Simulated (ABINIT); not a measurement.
**BN (P6_3mc): a self-consistent loop beyond G0W0, cycle by cycle**

How far does self-consistency move the gap of BN (P6_3mc)?

Program: ABINIT 10.8.3. Level of theory: PBEsol and many-body steps on it, plane waves. Results are calculated unless marked as measured.

The database entry behind the starting cell has ideal inner coordinates that were not refined, so it need not match the best structure at ambient conditions.

## (1) The structure

It takes space group P6_3mc (No. 186, hexagonal). Conventional cell: a = 2.536 Å, b = 2.536 Å, c = 4.199 Å, α = 90.00°, β = 90.00°, γ = 120.00°. B has 4 N at 1.56 to 1.57 Å nearest. Nearest to N lie 4 B at 1.56 to 1.57 Å. Farther neighbours and most contacts between anions are not listed.

The cell and positions come from the Crystallography Open Database and are kept as given unless a step says otherwise. This is not the form that BN usually takes at ambient conditions.

## (2) Empty states on the mesh, 3×3×2 mesh, 21 bands

This step: ABINIT 10.8.3; DFT, PBEsol, plane waves, norm-conserving pseudopotentials.

The sums over transitions need many empty states on a uniform mesh; this step solves for them.

File run.abi:

```
acell 3*1.0 Angstrom
rprim 
  2.536000000002 -0.000000000000 0.000000000000
  -1.268000000000 2.196240423999 0.000000000000
  0.000000000000 0.000000000000 4.199000000000
ntypat 2
znucl 5 7
natom 4
typat 1 1 2 2
xred 
  0.666666666667 0.333333333333 0.000000000000
  0.333333333333 0.666666666667 0.500000000000
  0.666666666667 0.333333333333 0.375000000000
  0.333333333333 0.666666666667 0.875000000000
pp_dirpath "pseudos"
pseudos "B.upf, N.upf"
ecut 36
ngkpt 3 3 2
nshiftk 1
shiftk 0 0 0
kptopt 1
chksymbreak 0
iscf -2
irdden 1
istwfk *1
nband 21
nbdbuf 4
tolwfr 1e-09
nstep 60
prtvol 0
indata_prefix "in"
outdata_prefix "out"
tmpdata_prefix "tmp"
```

The run is started by

```sh
$ OMP_NUM_THREADS=1 mpirun -n 4 abinit run.abi > log
```

Numbers of over 12 decimals in the logs are rounded to 6 here.

What it wrote:

```text
.Version 10.8.3 of ABINIT. v10.8.2 released Aug 2026.

 Symmetries : space group P6_3 m c (#186); Bravais hP (primitive hexag.)
[... echo of the input left out ...]
== DATASET  1 ==================================================================
-   mpi_nproc: 4, omp_nthreads: 1 (-1 if OMP is not activated)

--- !DatasetInfo
iteration_state: {dtset: 1, }
dimensions: {natom: 4, nkpt: 6, mband: 21, nsppol: 1, nspinor: 1, nspden: 1, mpw: 1677, }
cutoff_energies: {ecut:  36.0, pawecutdg:  -1.0, }
[...]
-0.44125   -0.28497   -0.09466    0.23440    0.23440    0.30390    0.31318    0.31318
   0.62356    0.62356    0.62966    0.66947    0.71368    0.75417    0.75417    0.90747
   1.10630    1.11113    1.11113    1.20263    1.26270
 prteigrs : prtvol=0 or 1, do not print more k-points.

== END DATASET(S) ==============================================================
================================================================================

 -outvars: echo values of variables after computation  --------
            nband          21
             nkpt           6
          spgroup         186
 [... the other variables as echoed above ...]

 Calculation completed.
```

Wall time 8.6 s (4 MPI ranks of AMD EPYC 7571, shared host); peak memory 0.26 GiB.

Numbers from this step:

```
gap                                                           : 5.041 eV
k of the valence top                                          : 0, 0, 0
k of the conduction bottom                                    : 0.3333, 0.3333, 0
least direct gap                                              : 8.446 eV
k points computed                                             : 6
lowest point of the top converged band, above the valence top : 17.51 eV
```

On this mesh the gap is 5.041 eV.

The density comes from a self-consistent run that is not shown.

## (3) Screening, 3×3×2 mesh, 17 bands, screening to 87.1 eV

The RPA dielectric matrix is built and inverted for each q.

This step: RPA screening on PBEsol, plane waves, norm-conserving pseudopotentials.

Edit run.abi of step 2 so:

```diff
@@ -22,10 +22,11 @@
 chksymbreak 0
-iscf -2
-irdden 1
 istwfk *1
-nband 21
-nbdbuf 4
-tolwfr 1e-09
-nstep 60
-prtvol 0
+occopt 1
+irdwfk 1
+optdriver 3
+nband 17
+ecuteps 3.2
+inclvkb 2
+awtr 1
+symchi 1
 indata_prefix "in"
```

What it wrote:

```text
.Version 10.8.3 of ABINIT. v10.8.2 released Aug 2026.

 Symmetries : space group P6_3 m c (#186); Bravais hP (primitive hexag.)
[... echo of the input left out ...]
== DATASET  1 ==================================================================
-   mpi_nproc: 4, omp_nthreads: 1 (-1 if OMP is not activated)

--- !DatasetInfo
iteration_state: {dtset: 1, }
dimensions: {natom: 4, nkpt: 6, mband: 17, nsppol: 1, nspinor: 1, nspden: 1, mpw: 1677, }
cutoff_energies: {ecut:  36.0, pawecutdg:  -1.0, }
electrons: {nelect:   1.60000000E+01, charge:   0.00000000E+00, occopt:   1.00000000E+00, tsmear:   1.00000000E-02, }

 SCREENING: Calculation of the susceptibility and dielectric matrices

 Based on a program developped by R.W. Godby, V. Olevano, G. Onida, and L. Reining.
 Incorporated in ABINIT by V. Olevano, G.-M. Rignanese, and M. Torrent.
.Using double precision arithmetic ; gwpc =  8

[... cell and pseudopotentials left out ...]
--------------------------------------------------------------------------------

 ==== K-mesh for the wavefunctions ====
 Number of points in the irreducible wedge :     6
[... list of points left out ...]
 Together with 12 symmetry operations and time-reversal symmetry
 yields    18 points in the full Brillouin Zone.

 ==== Q-mesh for the screening function ====
 Number of points in the irreducible wedge :     6
[... list of points left out ...]
 Together with 12 symmetry operations and time-reversal symmetry
 yields    18 points in the full Brillouin Zone.

 setmesh: FFT mesh size selected  =    18x   18x   30
          total number of points  =         9720

 vcoul_init : cutoff-mode = AUXILIARY_FUNCTION
 q-points for optical limit:   1
     1)      0.000010    0.000020    0.000030

- screening: taking advantage of time-reversal symmetry
- Maximum band index for partially occupied states nbvw = 8
- Remaining bands to be divided among processors   nbcw = 9
- Number of bands treated by each node ~2

 Number of electrons calculated from density =   16.0000; Expected =   16.0000
 average of density, n =  0.101379
 r_s =    1.3304
 omega_plasma =   30.7135 [eV]

 calculating chi0 at frequencies [eV] :
  1    0.000000E+00    0.000000E+00
  2    0.000000E+00    3.071353E+01

--------------------------------------------------------------------------------
  q-point number  1        q = ( 0.000000, 0.000000, 0.000000) [r.l.u.]
--------------------------------------------------------------------------------
[... chi0 elements left out ...]
 For q-point:  0.000010 0.000020 0.000030
  dielectric constant =   5.1678
  dielectric constant without local fields =   5.3149

  Average fulfillment of the sum rule on Im[epsilon] for q-point    1 :     25.14  [%]
[... wings left out ...]
  q-point number  2        q = ( 0.333333, 0.000000, 0.000000) [r.l.u.]
--------------------------------------------------------------------------------
[... chi0 elements left out ...]
  Average fulfillment of the sum rule on Im[epsilon] for q-point    2 :     36.87  [%]

 [... 4 further q-points ...]
```

Wall time 5.6 s (4 MPI ranks); peak memory 0.21 GiB; 21 s of CPU time.

Numbers from this step:

* ε∞ with local fields, on this mesh, along the program's q direction: 5.168
* the same without local fields: 5.315
* plasma frequency: 30.71 eV
* plane waves in the screening matrix: 37

Local fields lower ε∞ by 3 %. On a Γ-centred mesh this coarse the value itself is usually too large, while a short band sum pulls it down.

## (4) G0W0

The self-energy is evaluated for the states that the input lists, and the levels follow from it, in one-shot runs by the linearised quasiparticle equation.

This step: G0W0 on PBEsol, plane waves, norm-conserving pseudopotentials.

Edit run.abi of step 3 so:

```diff
@@ -25,8 +25,17 @@
 irdwfk 1
-optdriver 3
+optdriver 4
 nband 17
+gwcalctyp 0
+ecutsigx 36
+symsigma 1
+nkptgw 2
+kptgw 
+  0.0000000000 0.0000000000 0.0000000000
+  0.3333333333 0.3333333333 0.0000000000
+bdgw 
+  7 10
+  7 11
 ecuteps 3.2
-inclvkb 2
-awtr 1
-symchi 1
+irdscr 1
+ppmodel 1
 indata_prefix "in"
```

What it wrote:

```text
.Version 10.8.3 of ABINIT. v10.8.2 released Aug 2026.

 Symmetries : space group P6_3 m c (#186); Bravais hP (primitive hexag.)
[... echo of the input left out ...]
== DATASET  1 ==================================================================
-   mpi_nproc: 4, omp_nthreads: 1 (-1 if OMP is not activated)

--- !DatasetInfo
iteration_state: {dtset: 1, }
dimensions: {natom: 4, nkpt: 6, mband: 17, nsppol: 1, nspinor: 1, nspden: 1, mpw: 1677, }
cutoff_energies: {ecut:  36.0, pawecutdg:  -1.0, }
electrons: {nelect:   1.60000000E+01, charge:   0.00000000E+00, occopt:   1.00000000E+00, tsmear:   1.00000000E-02, }

 SIGMA: Calculation of the GW corrections

 Based on a program developped by R.W. Godby, V. Olevano, G. Onida, and L. Reining.
 Incorporated in ABINIT by V. Olevano, G.-M. Rignanese, and M. Torrent.
.Using double precision arithmetic ; gwpc =  8

[... cell and pseudopotentials left out ...]
--------------------------------------------------------------------------------

 ==== K-mesh for the wavefunctions ====
 Number of points in the irreducible wedge :     6
[... list of points left out ...]
 Together with 12 symmetry operations and time-reversal symmetry
 yields    18 points in the full Brillouin Zone.

 ==== Q-mesh for screening function ====
 Number of points in the irreducible wedge :     6
[... list of points left out ...]
 Together with 12 symmetry operations and time-reversal symmetry
 yields    18 points in the full Brillouin Zone.

 vcoul_init : cutoff-mode = AUXILIARY_FUNCTION
 q-points for optical limit:   1
     1)      0.000010    0.000020    0.000030
 setmesh: FFT mesh size selected  =    27x   27x   48
          total number of points  =        34992

 Number of electrons calculated from density =   16.0000; Expected =   16.0000
 average of density, n =  0.101379
 r_s =    1.3304
 omega_plasma =   30.7135 [eV]

 === KS Band Gaps ===
  >>>> For spin  1
   Minimum direct gap =   8.4459 [eV], located at k-point      :   0.0000  0.0000  0.0000
   Fundamental gap    =   5.0411 [eV], Top of valence bands at :   0.0000  0.0000  0.0000
                                       Bottom of conduction at :   0.3333  0.3333  0.0000
 SIGMA fundamental parameters:
 PLASMON POLE MODEL  1
 number of plane-waves for SigmaX                 1677
 number of plane-waves for SigmaC and W             37
 number of plane-waves for wavefunctions          1677
 number of bands                                    17
 number of independent spin polarizations            1
 number of spinorial components                      1
 number of k-points in IBZ                           6
 number of q-points in IBZ                           6
 number of symmetry operations                      12
 number of k-points in BZ                           18
 number of q-points in BZ                           18
 number of frequencies for dSigma/dE                 9
 frequency step for dSigma/dE [eV]                0.25
 number of omega for Sigma on real axis              0
 max omega for Sigma on real axis  [eV]           0.00
 zcut for avoiding poles [eV]                     0.10

 EPSILON^-1 parameters (SCR file):
 dimension of the eps^-1 matrix on file             37
 dimension of the eps^-1 matrix used                37
 number of plane-waves for wavefunctions          1677
 number of bands                                    17
 number of q-points in IBZ                           6
 number of frequencies                               2
 number of real frequencies                          1
 number of imag frequencies                          1

 matrix elements of self-energy operator (all in [eV])

 Perturbative Calculation

--- !SelfEnergy_ee
iteration_state: {dtset: 1, }
kpoint     : [   0.000,    0.000,    0.000, ]
spin       : 1
KS_gap     :    8.446
QP_gap     :   10.902
Delta_QP_KS:    2.456
data: !SigmaeeData |
     Band     E0 <VxcDFT>   SigX SigC(E0)      Z dSigC/dE  Sig(E)    E-E0       E
        7   8.522 -18.525 -22.211   4.206   0.837  -0.195 -18.090   0.435   8.957
        8   8.522 -18.525 -22.211   4.206   0.837  -0.195 -18.090   0.435   8.957
        9  16.968 -13.576  -6.745  -3.463   0.858  -0.165 -10.685   2.891  19.859
       10  16.968 -13.576  -6.745  -3.463   0.858  -0.165 -10.685   2.891  19.859

--- !SelfEnergy_ee
iteration_state: {dtset: 1, }
kpoint     : [   0.333,    0.333,    0.000, ]
spin       : 1
KS_gap     :   10.530
QP_gap     :   13.077
Delta_QP_KS:    2.547
data: !SigmaeeData |
     Band     E0 <VxcDFT>   SigX SigC(E0)      Z dSigC/dE  Sig(E)    E-E0       E
        7   3.033 -16.107 -21.018   4.574   0.822  -0.217 -16.383  -0.276   2.758
        8   3.033 -16.108 -21.018   4.574   0.822  -0.217 -16.383  -0.276   2.758
        9  13.563 -12.056  -6.379  -3.068   0.870  -0.149  -9.785   2.271  15.835
       10  22.069 -15.753  -7.525  -4.195   0.831  -0.204 -12.402   3.351  25.420
       11  22.069 -15.753  -7.525  -4.195   0.831  -0.204 -12.402   3.351  25.420

== END DATASET(S) ==============================================================
================================================================================

 -outvars: echo values of variables after computation  --------
           etotal      0.0000000000E+00
            nband          17
             nkpt           6
          spgroup         186
 [... the other variables as echoed above ...]

 Calculation completed.
```

The job ended after 6.1 s (4 MPI ranks; peak memory 0.27 GiB).

This step gave:

* G0W0 gap on the points computed: 6.878 eV
* starting gap on the mesh: 5.041 eV
* k of the valence top: 0, 0, 0
* k of the conduction bottom: 0.3333, 0.3333, 0
* Z at the valence top: 0.837
* Z at the conduction bottom: 0.87
* least direct G0W0 gap on the computed points: 10.90 eV

The gap on the mesh goes from 5.04 eV to 6.88 eV, a correction of +1.84 eV.

## (5) QSGW, cycle 1

This step: QSGW on PBEsol, plane waves, norm-conserving pseudopotentials.

Edit run.abi of step 4 so:

```diff
@@ -27,12 +27,20 @@
 nband 17
-gwcalctyp 0
+gwcalctyp 28
 ecutsigx 36
-symsigma 1
-nkptgw 2
+symsigma 0
+nkptgw 6
 kptgw 
   0.0000000000 0.0000000000 0.0000000000
+  0.3333333333 0.0000000000 0.0000000000
   0.3333333333 0.3333333333 0.0000000000
+  0.0000000000 0.0000000000 0.5000000000
+  0.3333333333 0.0000000000 0.5000000000
+  0.3333333333 0.3333333333 0.5000000000
 bdgw 
-  7 10
-  7 11
+  1 16
+  1 16
+  1 16
+  1 16
+  1 16
+  1 16
 ecuteps 3.2
@@ -40,2 +48,3 @@
 ppmodel 1
+rhoqpmix 0.3
 indata_prefix "in"
```

What it wrote:

```text
.Version 10.8.3 of ABINIT. v10.8.2 released Aug 2026.

 Symmetries : space group P6_3 m c (#186); Bravais hP (primitive hexag.)
[... echo of the input left out ...]
== DATASET  1 ==================================================================
-   mpi_nproc: 4, omp_nthreads: 1 (-1 if OMP is not activated)

--- !DatasetInfo
iteration_state: {dtset: 1, }
dimensions: {natom: 4, nkpt: 6, mband: 17, nsppol: 1, nspinor: 1, nspden: 1, mpw: 1677, }
cutoff_energies: {ecut:  36.0, pawecutdg:  -1.0, }
electrons: {nelect:   1.60000000E+01, charge:   0.00000000E+00, occopt:   1.00000000E+00, tsmear:   1.00000000E-02, }

 SIGMA: Calculation of the GW corrections

 Based on a program developped by R.W. Godby, V. Olevano, G. Onida, and L. Reining.
 Incorporated in ABINIT by V. Olevano, G.-M. Rignanese, and M. Torrent.
.Using double precision arithmetic ; gwpc =  8

[... cell and pseudopotentials left out ...]
--------------------------------------------------------------------------------

 ==== K-mesh for the wavefunctions ====
 Number of points in the irreducible wedge :     6
[... list of points left out ...]
 Together with 12 symmetry operations and time-reversal symmetry
 yields    18 points in the full Brillouin Zone.

 ==== Q-mesh for screening function ====
 Number of points in the irreducible wedge :     6
[... list of points left out ...]
 Together with 12 symmetry operations and time-reversal symmetry
 yields    18 points in the full Brillouin Zone.

 vcoul_init : cutoff-mode = AUXILIARY_FUNCTION
 q-points for optical limit:   1
     1)      0.000010    0.000020    0.000030
 setmesh: FFT mesh size selected  =    27x   27x   48
          total number of points  =        34992

 Number of electrons calculated from density =   16.0000; Expected =   16.0000
[...]
data: !SigmaeeData |
     Band     E_DFT   <VxcDFT>   E(N-1)  <Hhartree>   SigX  SigC[E(N-1)]    Z     dSigC/dE  Sig[E(N)]  DeltaE  E(N)_pert E(N)_diago
[...]
--- !SelfEnergy_ee
iteration_state: {dtset: 1, }
kpoint     : [   0.333,    0.333,    0.500, ]
spin       : 1
KS_gap     :   12.435
QP_gap     :   15.485
Delta_QP_KS:    3.050
data: !SigmaeeData |
     Band     E_DFT   <VxcDFT>   E(N-1)  <Hhartree>   SigX  SigC[E(N-1)]    Z     dSigC/dE  Sig[E(N)]  DeltaE  E(N)_pert E(N)_diago
[...]
15    25.356   -16.509    25.356    41.864    -7.254    -4.818     1.000     0.000   -12.072     4.436    29.792    29.796
       16    25.356   -16.509    25.356    41.864    -7.254    -4.817     1.000     0.000   -12.072     4.437    29.793    29.800

 New Fermi energy :        4.635279E-01 Ha ,    1.261324E+01 eV
 New Exchange energy :    -6.665648E+00 Ha ,   -1.813815E+02 eV

 === QP Band Gaps ===
  >>>> For spin  1
   Minimum direct gap =  11.1817 [eV], located at k-point      :   0.3333  0.0000  0.0000
   Fundamental gap    =   7.1200 [eV], Top of valence bands at :   0.0000  0.0000  0.0000
                                       Bottom of conduction at :   0.3333  0.3333  0.0000

 writing QP data on file : out_QPS

 Convergence of QP corrections
 >>>>> For spin  1 <<<<<
.  kptgw no:  1; Maximum DeltaE = (   4.291   0.000) for band index: 16
.  kptgw no:  2; Maximum DeltaE = (   4.522   0.000) for band index: 16
.  kptgw no:  3; Maximum DeltaE = (   4.059  -0.002) for band index: 14
.  kptgw no:  4; Maximum DeltaE = (   3.658  -0.000) for band index: 16
.  kptgw no:  5; Maximum DeltaE = (   4.247  -0.000) for band index: 15
.  kptgw no:  6; Maximum DeltaE = (   4.437   0.001) for band index: 16

== END DATASET(S) ==============================================================
================================================================================

 -outvars: echo values of variables after computation  --------
           etotal      0.0000000000E+00
            nband          17
             nkpt           6
          spgroup         186
 [... the other variables as echoed above ...]

 Calculation completed.
```

Wall time 16 s (4 MPI ranks); peak memory 0.54 GiB.

This step gave:

```yaml
quasiparticle_gap_on_the_mesh: 7.120 eV
gap_of_the_density_functional_on_the_mesh: 5.041 eV
k_of_the_valence_top: 0, 0, 0
k_of_the_conduction_bottom: 0.3333, 0.3333, 0
z_at_the_valence_top: 1
z_at_the_conduction_bottom: 1
least_direct_quasiparticle_gap_on_the_computed_points: 11.18 eV
```

Against G0W0 in ABINIT (3×3×2 mesh, 17 bands, screening to 87.1 eV, Godby-Needs plasmon pole), the gap moves by +0.242 eV.

(Part 1 of 3 ends here.)

[Paths, hosts, dates, memory and timing lines, banners, echoed tables and standing remarks are left out of the program output.]

[Logs are printed without paths, hosts, clocks, repeated set-up lines and the standing remarks that a program may print on its own settings, such as how far it seeks lower states.]

[Runs of the session that timed out or met a known fault of the program may be left out.]

[Hosts, paths, dates, database ids (printed as entryN), source tags and the programs' standing remarks are cut or masked in the printed files.]

[G0W0 gaps are taken among the corrected bands and points alone; a level outside them can change the order at an edge.]

[Where the unnamed code stands beside ABINIT at settings called matched, ABINIT's density can come from a denser mesh and the files from another edition; pairs whose starting gaps differed by over 0.03 eV were left out, so agreement reads better than it is.]
